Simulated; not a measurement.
# Charge state 0 of P_Si in SiO2 (P3_121), part 2 of 3

Aim: the structure, spin and electronic states of P_Si in SiO2 (P3_121) with charge 0. The model is a cell of 72 host atoms with 1 Si taken out and 1 P put in.

Plane-wave PAW DFT, r2SCAN, HSE06 and PBE0 form with 0.4 exact exchange; relaxation and single points of a defect supercell.

So far: Starting point; Relaxation, r2SCAN.

### 2. Relaxation, r2SCAN (continued)

Level of this step: plane-wave PAW DFT, r2SCAN; relaxation of all atoms of a supercell; PAW set soft_1.

Step by step (22 of 23):

| step | energy less that of the first step (eV) | largest force component (eV/Å) |
| --- | --- | --- |
| 1 | 0.0000 | 3.6779 |
| 2 | -1.5899 | 2.4088 |
| 3 | -3.3683 | 2.2728 |
| 4 | -3.4016 | 2.6098 |
| 5 | -3.7990 | 1.4068 |
| 6 | -3.9184 | 1.4829 |
| 7 | -3.9367 | 0.7820 |
| 8 | -3.7222 | 1.8838 |
| 9 | -4.0024 | 0.4758 |
| 10 | -3.9790 | 0.7476 |
| 11 | -4.0244 | 0.1282 |
| 13 | -4.0555 | 0.3586 |
| 14 | -4.0881 | 0.5122 |
| 15 | -4.0648 | 0.7472 |
| 16 | -4.1232 | 0.2189 |
| 17 | -4.1358 | 0.1357 |
| 18 | -4.1323 | 0.2890 |
| 19 | -4.1394 | 0.1501 |
| 20 | -4.1415 | 0.1287 |
| 21 | -4.1418 | 0.1177 |
| 22 | -4.1422 | 0.0372 |
| 23 | -4.1423 | 0.0077 |

Relaxation steps 8, 10, 15, 18 were tried and not accepted.

The atoms that moved most (Å, from the sites as typed, ahead of the random displacement, the mean shift of all atoms taken out):

| atom | dx | dy | dz | length |
| --- | --- | --- | --- | --- |
| O14 | 0.462 | -0.104 | 0.502 | 0.690 |
| O34 | 0.214 | -0.149 | -0.154 | 0.302 |
| O4 | 0.051 | -0.216 | -0.147 | 0.266 |
| O35 | -0.142 | 0.070 | 0.205 | 0.259 |
| O16 | -0.063 | -0.089 | -0.234 | 0.258 |
| O9 | -0.226 | 0.061 | -0.006 | 0.234 |
| P10 | -0.204 | 0.066 | -0.006 | 0.215 |
| O40 | -0.155 | 0.100 | 0.105 | 0.212 |

The largest force component ends at 0.0077 eV/Å, within the tolerance of 0.02 eV/Å. The energy fell by 4.14 eV, counted from the randomly displaced start.

Neighbours of P10 at the end:

| atom | distance (Å) |
| --- | --- |
| O9 | 1.592 |
| O16 | 1.593 |
| O14 | 1.676 |
| O4 | 1.697 |
| Si30 | 2.920 |
| Si2 | 2.936 |
| Si38 | 3.090 |
| Si12 | 3.121 |

### 3. Relaxing the atoms, HSE06

A change of functional changes the forces, most of all where a carrier localises, so the structure is relaxed again under HSE06.

The sampling is now the zone centre alone.

The input, q0_M1.hrelax/input.yaml:

```yaml
crystal:
  checkpoint: "../q0_M1.relax.run"
  host: checkpoint
basis:
  ecutwfc: 420
  xc_grid: 2
hamiltonian:
  xc: hse06
  pseudopotentials: { kind: paw, paw: { folder: soft_1 } }
kpoints:
  mp_grid: { grid: [1, 1, 1] }
magnetization:
  spin_polarized: true
  initial_magnetization: 1
  spin_locking: { lock_magnetization: hard }
scf:
  occupations: { method: fixed }
  max_iter: 100
output:
  forces: true
  charged_corrections:
    epsilon: [2.49, 2.49, 2.52]
    static_epsilon: [4.64, 4.64, 4.86]
    defect_position: [0.265514, 0.265514, 0.5]
relax:
  f_tol: 0.03
  max_steps: 40
  escape_saddle: false
checkpoint:
  write: "../q0_M1.hrelax.run"
  compress: false
  write_wavefunctions: true
  write_every: 100000
```

Command:

```sh
$ dft run input.yaml --threads 8 --pin off --max-ram 18841MiB --backend cpu --events-out ev --progress --plain --runs-dir out
```

Numbers of over 12 decimals in the logs are rounded to 6 here.

What it wrote:

```text
[...]
crystal.checkpoint: the structure is that of <dir>, a `relax` run, at its step 23: its result, under r2scan at a charge of 0 e; 72 atoms read, 2 with a starting moment; this deck's functional is hse06; [...]
exact exchange: scf.exx.singularity resolves to wigner_seitz, which cuts the screened interaction at the faces of the exchange supercell's Wigner-Seitz cell, so that each pair interacts once, at the shortest of its separations (the periodic images that this [...]
[...]
davidson cushion auto → on  (no smearing: the cushion is to keep the highest requested band from converging to the state above it; pin scf.eigensolver.cushion to override)
Crystal: 72 atoms, lattice volume = 908.797 Å³
Basis set: ecut = 420 eV, 17845 PW (Γ), exchange–correlation on 144×144×150 points (8 copies of the dense FFT grid, shifted against one another)
Bands: 265, of which v1, the nominal top of the filled ones, is band 193 counted from 1 (192 counted from 0)
Symmetry: 1 space group operations
[...]
k-points: 1
[...]
Starting moments: Σ|m| = 1 μB on 2 of 72 sites
[...]
SCF iter  12: F=-42692.368848 eV  HF=-42692.368848 eV  |F-HF|=2.21e-8  |Δ(HF+E_count)|=   1.03e-7  Δρ=2.66e-6 (↑2.50e-6 ↓2.66e-6)  dr2=6.76e-8  dr2_m=3.08e-8  M=1.000 μB ∫|m|=1.059 μB  ethr=2.17e-10  ⟨swp⟩=4.0  Hψ=1567  notcnv=0
SCF 1 converged in 12 iterations: F = -42692.368848 eV  dr2 = 6.76e-8
[...]
Starting moments: Σ|m| = 1 μB on 2 of 72 sites; this step starts from the density that it was given
[...]
Exchange kernel: α = 0.2500, screened, ω = 0.2079 Å⁻¹, Wigner–Seitz truncation, v(0) = 892.1128 eV·Å³, q-mesh 1×1×1, nearest image of the exchange supercell L = 9.84 Å, pair-density grid 45×45×54, without the augmentation charges, whose exchange is taken in [...]
Frozen-core exchange: fock
[...]
SCF iter   6: F=-42700.663824 eV  HF=-42700.663835 eV  |F-HF|=1.11e-5  |Δ(HF+E_count)|=   2.04e-4  Δρ=3.32e-5 (↑3.32e-5 ↓2.71e-5)  dr2=1.71e-5  dr2_m=9.12e-7  M=1.000 μB ∫|m|=1.085 μB  ethr=1.60e-7  ⟨swp⟩=4.5  Hψ=1498  notcnv=0
SCF 2 stopped early in 6 iterations: F = -42700.663824 eV  dr2 = 1.71e-5
  Residual-converged pass: ⟨swp⟩=4.0  Hψ=1617  notcnv=0  max |occ|·‖R‖ = 4.8e-6 eV (tolerance 6.7e-6 eV)  dr2=1.70e-5  dr2_m=9.29e-7  dr2_onsite=1.39e-6  max |Δocc| = 0.0e0
hybrid outer 1: dexx = +1.391e-1 eV, tail = 1.75e-4 eV
SCF iter   1: F=—  HF=-42700.662695 eV  |F-HF|=—  |Δ(HF+E_count)|=         —  Δρ=1.45e-5 (↑1.45e-5 ↓1.42e-5)  dr2=1.49e-6  dr2_m=3.20e-7  M=1.000 μB ∫|m|=1.086 μB  β_m=0.30  ethr=2.27e-7  ⟨swp⟩=7.5  Hψ=1344  notcnv=0
[...]
SCF iter   4: F=-42700.662700 eV  HF=-42700.662700 eV  |F-HF|=3.16e-8  |Δ(HF+E_count)|=   2.43e-7  Δρ=1.83e-6 (↑1.83e-6 ↓1.75e-6)  dr2=4.65e-8  dr2_m=9.69e-9  M=1.000 μB ∫|m|=1.086 μB  ethr=4.20e-11  ⟨swp⟩=9.5  Hψ=1766  notcnv=0  defer=8
SCF 3 converged in 4 iterations: F = -42700.662700 eV  dr2 = 4.65e-8
[...]
hybrid outer 2: dexx = +2.310e-6 eV, tail = 1.49e-7 eV, Δε = 1.44e-3 eV (about 4.60e-5 eV left of the loop's levels), ΔF = 6.01e-3 eV/Å (tail 6.68e-4)
this state was not tested for a lower state beside it, because the functional holds exact exchange (a hybrid, or Hartree-Fock), whose exchange loop this test does not read (fock_operator); [...]
relax step   1: F+E_penalty+E_count = -42700.66269984 eV  Δ(F+E_penalty+E_count) = +0.000e0 eV  max|allowed force component| = 1.583e-1 eV/Å  Δτ_max = 0.0000 Å  (22 SCF iters, accepted)
[...]
relax step   2: F+E_penalty+E_count = -42700.67040810 eV  Δ(F+E_penalty+E_count) = -7.708e-3 eV  max|allowed force component| = 1.082e-1 eV/Å  Δτ_max = 0.0044 Å  (7 SCF iters, dr2 threshold 1.57e-6 eV, accepted)
relax step   3: F+E_penalty+E_count = -42700.67743986 eV  Δ(F+E_penalty+E_count) = -7.032e-3 eV  max|allowed force component| = 2.108e-1 eV/Å  Δτ_max = 0.0152 Å  (11 SCF iters, accepted)
relax step   4: F+E_penalty+E_count = -42700.67258837 eV  Δ(F+E_penalty+E_count) = +4.851e-3 eV  max|allowed force component| = 4.356e-1 eV/Å  Δτ_max = 0.0264 Å  (8 SCF iters, dr2 threshold 2.07e-5 eV, rejected (line search))
relax step   5: F+E_penalty+E_count = -42700.67926944 eV  Δ(F+E_penalty+E_count) = -1.830e-3 eV  max|allowed force component| = 1.598e-1 eV/Å  Δτ_max = 0.0115 Å  (9 SCF iters, accepted)
relax step   6: F+E_penalty+E_count = -42700.68841037 eV  Δ(F+E_penalty+E_count) = -9.141e-3 eV  max|allowed force component| = 8.476e-2 eV/Å  Δτ_max = 0.0331 Å  (9 SCF iters, dr2 threshold 1.47e-5 eV, accepted)
relax step   7: F+E_penalty+E_count = -42700.68888572 eV  Δ(F+E_penalty+E_count) = -4.754e-4 eV  max|allowed force component| = 1.083e-2 eV/Å  Δτ_max = 0.0151 Å  (9 SCF iters, dr2 threshold 2.02e-6 eV, accepted)
[...]
relax step   8: F+E_penalty+E_count = -42700.68888583 eV  Δ(F+E_penalty+E_count) = -1.073e-7 eV  max|allowed force component| = 1.055e-2 eV/Å  Δτ_max = 0.0000 Å  (4 SCF iters, accepted)
hybrid SCF converged: 2 outer / 4 inner (+0 warm-up), last move |dexx| = 8.12e-10 eV, tail = 2.63e-8 eV
Magnetization: 1.0000 μB (193.0000 up, 192.0000 down)
Absolute magnetization: 1.0861 μB (∫|ρ↑−ρ↓|, with the PAW one-centre terms)
[...]
Per-site moments (μB) at R_I (Å): [(2.0754140573034124e-5, 0.663132), (-0.000863392, 0.662053), (5.844012763751538e-6, 0.662684), [... 69 left out ...]
Free energy (F): -42700.688886 eV
[...]
Internal energy: -42700.688886 eV  (E = F + TS)
E sigma→0 (E₀):  -42700.688886 eV
Fermi energy:    5.140417 (↑ 5.140417, ↓ 1.228936) eV
[...]
--- Forces (eV/Å), atoms counted from 1 ---
  atom   1  Si     0.00052322    -0.00171108     0.00237203
  atom   2  Si    -0.00206700    -0.00028052     0.00311811
  [... 1 atom left out ...]
  atom   4  O      0.00350773    -0.00200747    -0.00033932
  [... 3 atoms left out ...]
  atom   8  O      0.00105350    -0.00061555     0.00023669
  atom   9  O     -0.00118470     0.00038063    -0.00788912
  atom  10  P      0.01054788    -0.00004545     0.00403963
  [... 1 atom left out ...]
  atom  12  Si     0.00285087     0.00753525    -0.00287048
  [... 1 atom left out ...]
  atom  14  O     -0.00378748    -0.00208029     0.00974074
  [... 1 atom left out ...]
  atom  16  O     -0.00653791     0.00242819    -0.00717666
  [... 13 atoms left out ...]
  atom  30  Si     0.00207115    -0.00034560    -0.00027993
  [... 7 atoms left out ...]
  atom  38  Si     0.00495550    -0.00096743     0.00128673
  [... 34 atoms left out ...]
  max |Σ_I F_I| component: 9.53e-5 eV/Å
--- Band table (eV) ---
[...]
guard bands above this table: 25 of the run's 265 bands. The solve was not asked for them (output.publish_guard_bands: true or output.eigenvalues: true publishes all)
--- Relaxed structure (8 steps of the walk, 7 accepted, 0 SCFs on fresh bases) ---
  F+E_penalty+E_count = -42700.68888583 eV   max|allowed force component| = 1.055e-2 eV/Å
  atoms:
    - { symbol: Si, position: [0.262425, 0.263342, -0.000660], spin: 0.0 }
    - { symbol: Si, position: [-0.003454, 0.225252, 0.329249], spin: 0.0 }
    [... 1 atom left out ...]
    - { symbol: O, position: [0.126306, 0.181147, 0.379628], spin: 0.5 }
    [... 3 atoms left out ...]
    - { symbol: O, position: [0.361511, 0.077054, 0.279534], spin: 0.0 }
    - { symbol: O, position: [0.406937, 0.300027, 0.439019], spin: 0.0 }
    - { symbol: P, position: [0.247788, 0.271529, 0.499178], spin: 0.0 }
    [... 1 atom left out ...]
    - { symbol: Si, position: [0.232170, 0.000476, 0.658665], spin: 0.0 }
    [... 1 atom left out ...]
    - { symbol: O, position: [0.333163, 0.411992, 0.605294], spin: 0.5 }
    [... 1 atom left out ...]
    - { symbol: O, position: [0.195326, 0.121994, 0.584153], spin: 0.0 }
    [... 13 atoms left out ...]
    - { symbol: Si, position: [0.244773, 0.493266, 0.675305], spin: 0.0 }
    [... 7 atoms left out ...]
    - { symbol: Si, position: [0.489978, 0.241555, 0.337857], spin: 0.0 }
    [... 34 atoms left out ...]
```

Run time: 11 min. Hardware: 8 threads of Arm Neoverse V1, shared host; peak memory 2.6 GiB.

The steps of the relaxation:

| step | energy less that of the first step (eV) | largest force component (eV/Å) |
| --- | --- | --- |
| 1 | 0.0000 | 0.1583 |
| 2 | -0.0077 | 0.1081 |
| 3 | -0.0147 | 0.2108 |
| 4 | -0.0099 | 0.4356 |
| 5 | -0.0166 | 0.1598 |
| 6 | -0.0257 | 0.0848 |
| 7 | -0.0262 | 0.0108 |
| 8 | -0.0262 | 0.0105 |

Relaxation step 4 was tried and not accepted.

The atoms that moved most (Å):

| atom | dx | dy | dz | length |
| --- | --- | --- | --- | --- |
| O34 | 0.018 | -0.022 | -0.022 | 0.036 |
| O32 | 0.002 | -0.025 | 0.022 | 0.033 |
| O33 | 0.000 | 0.024 | 0.018 | 0.030 |
| O51 | 0.006 | 0.021 | 0.020 | 0.029 |
| O71 | 0.012 | 0.018 | -0.018 | 0.028 |
| O17 | 0.011 | 0.018 | -0.019 | 0.028 |
| O14 | 0.007 | -0.027 | 0.002 | 0.027 |
| O16 | 0.012 | -0.013 | -0.019 | 0.026 |

The largest force component ends at 0.0105 eV/Å, within the tolerance of 0.03 eV/Å. The energy fell by 0.03 eV.

Neighbours of P10 at the end:

| atom | distance (Å) |
| --- | --- |
| O9 | 1.587 |
| O16 | 1.587 |
| O14 | 1.666 |
| O4 | 1.684 |
| Si30 | 2.910 |
| Si2 | 2.930 |
| Si38 | 3.086 |
| Si12 | 3.117 |

### 4. Single point

This run also reports how far each state near the gap is spread, and the spin density at the nuclei.

The input, q0_M1.hyb/input.yaml:

```yaml
crystal:
  checkpoint: "../q0_M1.hrelax.run"
  host: checkpoint
basis:
  ecutwfc: 420
  xc_grid: 2
hamiltonian:
  xc: hse06
  pseudopotentials: { kind: paw, paw: { folder: soft_1 } }
kpoints:
  mp_grid: { grid: [1, 1, 1] }
magnetization:
  spin_polarized: true
  initial_magnetization: 1
  spin_locking: { lock_magnetization: hard }
scf:
  occupations: { method: fixed }
  max_iter: 100
output:
  forces: true
  charged_corrections:
    epsilon: [2.49, 2.49, 2.52]
    static_epsilon: [4.64, 4.64, 4.86]
    defect_position: [0.265514, 0.265514, 0.5]
  eigenvalues: true
  eigenstates: { localisation: true }
  populations: true
  efg: {}
  write_density: true
  write_potential: true
  volumetric_format: npy
checkpoint:
  read: "../q0_M1.hrelax.run"
  write: "../q0_M1.hyb.run"
  compress: false
  write_wavefunctions: false
  write_every: 100000
```

What it wrote:

```text
[...]
Warning: checkpoint.read: spin seed differs: saved <digest>, current <digest>; [...]
[...]
Crystal: 72 atoms, lattice volume = 908.797 Å³
Basis set: ecut = 420 eV, 17845 PW (Γ), exchange–correlation on 144×144×150 points (8 copies of the dense FFT grid, shifted against one another)
Bands: 265, of which v1, the nominal top of the filled ones, is band 193 counted from 1 (192 counted from 0)
Symmetry: 1 space group operations
[...]
k-points: 1
[...]
Stability of the state it starts from, as read at its close in the collinear treatment: not read, because the functional holds exact exchange (a hybrid, or Hartree-Fock), whose exchange loop this test does not read (fock_operator); its run was given moments
[...]
Frozen-core exchange: fock
[...]
atom  30  Si V_zz =    +0.468044   η = 0.5903   by run symmetry: allowed
[...]
atom  38  Si V_zz =    -1.251481   η = 0.9837   by run symmetry: allowed
[...]
--- Band table (eV) ---
[...]
--- Löwdin populations: 72 sites ---
  site symbol       q [e]    m [muB]
     0     Si      2.2030     0.0002
     1     Si      2.2264    -0.0000
  [... 1 atom left out ...]
     3      O      6.7355     0.1760
  [... 3 atoms left out ...]
     7      O      6.7863     0.0005
     8      O      6.7499     0.0047
     9      P      3.2454     0.5499
  [... 1 atom left out ...]
    11     Si      2.2103     0.0129
  [... 1 atom left out ...]
    13      O      6.7289     0.1780
  [... 1 atom left out ...]
    15      O      6.7507     0.0069
  [... 13 atoms left out ...]
    29     Si      2.2266    -0.0003
  [... 7 atoms left out ...]
    37     Si      2.2075     0.0084
  [... 34 atoms left out ...]
  spilling = 0.014048 (of n_electrons = 385.000000)
[key lines of the parts left out:]
Magnetization: 1.0000 μB (193.0000 up, 192.0000 down)
Free energy (F): -42700.688886 eV
Fermi energy:    5.140432 (↑ 5.140432, ↓ 1.228936) eV
```

It took 89 s on 8 threads; peak memory 2.5 GiB; 11 min of CPU time.

States next to the filling edge at the first k-point, on the run's own zero (eigenstates.tsv). The participation number counts the atoms that a state is spread over, of 72; bands count from 0.

| spin | band | energy (eV) | occupation | participation | largest share on | share |
| --- | --- | --- | --- | --- | --- | --- |
| down | 186 | 0.987 | 1.00 | 30.0 | O62 | 0.08 |
| down | 187 | 1.044 | 1.00 | 26.6 | O14 | 0.08 |
| down | 188 | 1.046 | 1.00 | 27.8 | O4 | 0.11 |
| down | 189 | 1.115 | 1.00 | 29.8 | O44 | 0.08 |
| down | 190 | 1.141 | 1.00 | 27.1 | O49 | 0.09 |
| down | 191 | 1.229 | 1.00 | 20.8 | O14 | 0.13 |
| down | 192 | 8.109 | 0.00 | 6.1 | P10 | 0.33 |
| down | 193 | 9.308 | 0.00 | 42.0 | P10 | 0.10 |
| down | 194 | 10.831 | 0.00 | 36.6 | P10 | 0.11 |
| down | 195 | 11.034 | 0.00 | 53.5 | O27 | 0.03 |
| down | 196 | 11.268 | 0.00 | 51.8 | O40 | 0.04 |
| up | 187 | 1.024 | 1.00 | 29.2 | O69 | 0.07 |
| up | 188 | 1.030 | 1.00 | 34.9 | O68 | 0.05 |
| up | 189 | 1.112 | 1.00 | 29.8 | O44 | 0.08 |
| up | 190 | 1.134 | 1.00 | 26.1 | O49 | 0.09 |
| up | 191 | 1.191 | 1.00 | 29.7 | O14 | 0.09 |
| up | 192 | 5.140 | 1.00 | 3.7 | P10 | 0.43 |
| up | 193 | 9.107 | 0.00 | 66.7 | O41 | 0.02 |
| up | 194 | 10.266 | 0.00 | 5.8 | P10 | 0.38 |
| up | 195 | 11.014 | 0.00 | 55.2 | O27 | 0.03 |
| up | 196 | 11.074 | 0.00 | 54.8 | P10 | 0.05 |
| up | 197 | 11.261 | 0.00 | 51.7 | O52 | 0.04 |

Under HSE06 at the zone centre alone, the highest filled state is spin up, spread over 4 of 72 atoms, and the lowest empty one, 2.97 eV above it, is spin down, spread over 6 of 72 atoms.

Valence electrons by atom (Löwdin), nearest atoms first, with the excess over far atoms of the same element, which can also hold differences between inequivalent host sites (the log counts sites from 0):

| atom | distance from the centre (Å) | electrons | excess |
| --- | --- | --- | --- |
| P10 | 0.21 | 3.245 | - |
| O9 | 1.42 | 6.750 | -0.038 |
| O16 | 1.53 | 6.751 | -0.037 |
| O14 | 1.69 | 6.729 | -0.059 |
| O4 | 1.77 | 6.736 | -0.052 |
| Si38 | 2.92 | 2.207 | 0.005 |
| Si12 | 3.00 | 2.210 | 0.008 |
| Si30 | 3.02 | 2.227 | 0.024 |

The largest moments in the atoms' spheres: O14 0.16, O4 0.16, P10 0.11, O16 0.01, O9 0.01, O35 0.00 μB.

Isotropic hyperfine couplings from the contact spin densities (Fermi contact term with core polarisation, no dipolar part), the largest:

| atom | isotope | distance from the centre (Å) | contact spin density (e/Å³) | A (MHz) |
| --- | --- | --- | --- | --- |
| P10 | 31P | 0.21 | 10.7 | 2876.4 |
| O4 | 17O | 1.77 | 1.30 | -117.2 |
| O14 | 17O | 1.69 | 1.24 | -111.6 |
| O16 | 17O | 1.53 | 0.532 | -47.8 |
| O9 | 17O | 1.42 | 0.267 | -24.0 |
| Si12 | 29Si | 3.00 | 0.166 | -21.9 |
| Si2 | 29Si | 3.09 | -0.0911 | 12.0 |
| Si30 | 29Si | 3.02 | -0.0909 | 12.0 |
| Si38 | 29Si | 2.92 | 0.0592 | -7.8 |
| O35 | 17O | 4.19 | 0.0757 | -6.8 |

Spin density in the ac plane at fractional y = 0.266, through the centre, with atoms of Si and O and P within 0.45 Å of it.

Values in e/Å³, 13 rows by 16 columns, each cell a mean:
```
0.00 0.00 0.00 0.00 0.00 0.00 0.00 0.00 0.00 0.00 0.00 0.00 0.00 0.00 0.00 0.00
0.00 0.00 0.00 0.00 0.00 0.00 0.00 0.00 0.00 0.00 0.00 0.00 0.00 0.00 0.00 0.00
0.00 0.00 0.00 0.00 0.00 0.00 0.00 0.00 0.00 0.00 0.00 0.00 0.00 0.00 0.00 0.00
0.00 0.00 0.00 0.00 0.00 0.00 0.00 0.00 0.00 0.00 0.00 0.00 0.00 0.00 0.00 0.00
0.00 0.00 0.00 0.00 0.00 0.00 0.00 0.00 0.00 0.00 0.00 0.00 0.00 0.00 0.00 0.00
0.00 0.03 0.09 0.07 0.00 0.00 0.00 0.00 0.00 0.00 0.00 0.00 0.00 0.00 0.00 0.00
0.00 0.03 0.17 0.15 0.01 0.00 0.00 0.00 0.00 0.00 0.00 0.00 0.00 0.00 0.00 0.00
0.00 0.00 0.02 0.01 0.00 0.00 0.00 0.00 0.00 0.00 0.00 0.00 0.00 0.00 0.00 0.00
0.00 0.00 0.01 0.00 0.00 0.00 0.00 0.00 0.00 0.00 0.00 0.00 0.00 0.00 0.00 0.00
0.00 0.00 0.00 0.00 0.00 0.00 0.00 0.00 0.00 0.00 0.00 0.00 0.00 0.00 0.00 0.00
0.00 0.00 0.00 0.00 0.00 0.00 0.00 0.00 0.00 0.00 0.00 0.00 0.00 0.00 0.00 0.00
0.00 0.00 0.00 0.00 0.00 0.00 0.00 0.00 0.00 0.00 0.00 0.00 0.00 0.00 0.00 0.00
0.00 0.00 0.00 0.00 0.00 0.00 0.00 0.00 0.00 0.00 0.00 0.00 0.00 0.00 0.00 0.00
```
Columns run along a (9.8 Å), rows up along c (10.8 Å). Atoms in or near the plane, at fractional coordinates: Si at (0.26, 0.00), Si at (0.00, 0.33), O at (0.41, 0.44), P at (0.25, 0.50), Si at (0.00, 0.83), O at (0.42, 0.94), Si at (0.76, 0.00), Si at (0.49, 0.34), O at (0.62, 0.40), O at (0.92, 0.44), Si at (0.76, 0.50), Si at (0.50, 0.83), O at (0.92, 0.94).

Valence density in the ac plane at fractional y = 0.266, through the centre, with atoms of Si and O and P within 0.45 Å of it. It is the smooth field of the valence electrons, not physical close to the nuclei.

Values in e/Å³, 13 rows by 16 columns, each cell a mean:
```
0.3 0.3 1.0 0.8 0.3 1.2 4.2 2.2 0.3 0.3 0.8 0.7 0.3 1.3 4.3 2.0
0.3 0.8 1.9 1.0 0.2 0.4 1.6 1.2 0.3 0.7 1.6 0.8 0.2 0.5 1.6 1.1
0.4 0.4 0.3 0.1 0.0 0.0 0.1 0.2 0.3 0.3 0.3 0.1 0.0 0.0 0.1 0.3
0.6 0.3 0.1 0.0 0.0 0.0 0.0 0.2 0.4 0.3 0.1 0.0 0.0 0.0 0.1 0.3
0.1 0.1 0.1 0.1 0.1 0.1 0.0 0.0 0.1 0.1 0.0 0.1 0.1 0.1 0.0 0.1
0.0 0.0 0.2 0.4 0.4 0.2 0.1 0.0 0.0 0.0 0.1 0.2 0.3 0.2 0.1 0.1
0.1 0.1 0.4 0.5 0.4 1.2 1.9 0.6 0.1 0.2 0.5 0.4 0.2 0.8 2.2 1.2
0.4 0.3 0.8 0.8 0.5 1.5 3.6 1.2 0.3 1.2 3.0 1.2 0.3 1.1 4.6 2.7
0.2 0.4 0.6 0.4 0.1 0.2 0.4 0.3 0.2 0.6 0.9 0.4 0.1 0.1 0.4 0.5
0.7 0.4 0.1 0.0 0.0 0.0 0.1 0.3 0.6 0.3 0.1 0.0 0.0 0.0 0.1 0.3
0.4 0.2 0.1 0.0 0.1 0.0 0.0 0.1 0.3 0.1 0.0 0.0 0.1 0.0 0.0 0.2
0.0 0.0 0.1 0.2 0.3 0.1 0.0 0.0 0.0 0.0 0.1 0.2 0.2 0.1 0.0 0.0
0.0 0.0 0.1 0.2 0.2 0.3 0.4 0.2 0.0 0.0 0.1 0.2 0.2 0.3 0.4 0.2
```
Columns run along a (9.8 Å), rows up along c (10.8 Å). Atoms in or near the plane, at fractional coordinates: Si at (0.26, 0.00), Si at (0.00, 0.33), O at (0.41, 0.44), P at (0.25, 0.50), Si at (0.00, 0.83), O at (0.42, 0.94), Si at (0.76, 0.00), Si at (0.49, 0.34), O at (0.62, 0.40), O at (0.92, 0.44), Si at (0.76, 0.50), Si at (0.50, 0.83), O at (0.92, 0.94).

Electrostatic potential energy in the ac plane at fractional y = 0.266, through the centre, with atoms of Si and O and P within 0.45 Å of it. With pseudopotentials it is smooth inside the atoms' cores, unlike the true potential.

Values in eV, 13 rows by 16 columns, each cell a mean:
```
  4   5  -4 -19 -22 -18 -29 -14   5   6  -3 -19 -22 -18 -30 -13
-24 -12 -15  -2   5   4 -11 -22 -23 -12 -12   0   5   4 -11 -22
-25 -11   6   9  10   9   3 -21 -24 -14   6   9   9   8   3 -20
  1   5   8   9  10   9   8   4   1   5   8  10  10   9   8   5
  9   9   9   8   8   9   9  10  10   9   9   8   8   8   9  10
 10   9   3 -14 -16   0   8  10  10   9   5  -9 -17  -6   7  10
  9   8  -5 -32 -33 -17 -12   4   8   7   0 -24 -18 -22 -14  -2
 -7   1   0  -8  -8 -11 -27 -16 -12  -8 -25 -11  -9  -7 -28 -22
-29 -17   2   7   9   7  -3 -27 -24 -14  -2   7   9   8   2 -22
-15  -3   7  10  10   9   5  -7 -12   1   8  10  10   9   6  -5
  7   8   9   9   9   9   9   8   8   9   9   9   9   9   9   8
 10   9   7   4   0   5   8  10  10   9   7   3   1   5   9  10
 10   8   2 -21 -21 -16   4   9  10   8   1 -22 -21 -14   4   9
```
Columns run along a (9.8 Å; values clipped at the 3rd and 97th percentile), rows up along c (10.8 Å). Atoms in or near the plane, at fractional coordinates: Si at (0.26, 0.00), Si at (0.00, 0.33), O at (0.41, 0.44), P at (0.25, 0.50), Si at (0.00, 0.83), O at (0.42, 0.94), Si at (0.76, 0.00), Si at (0.49, 0.34), O at (0.62, 0.40), O at (0.92, 0.44), Si at (0.76, 0.50), Si at (0.50, 0.83), O at (0.92, 0.94).

(Continued in part 3 of 3.)

[Logs are printed without paths, hosts, clocks, repeated set-up lines and the standing remarks that a program may print on its own settings, such as how far it seeks lower states.]

[Hosts, paths, dates, database ids (printed as entryN), source tags and the programs' standing remarks are cut or masked in the printed files.]

[A defect's name tells the site on which it was built; relaxed atoms can leave that site.]

[For some hosts the program warned that the k-mesh of the response run may be too coarse for force constants and the static dielectric constant; such warnings are not shown here.]
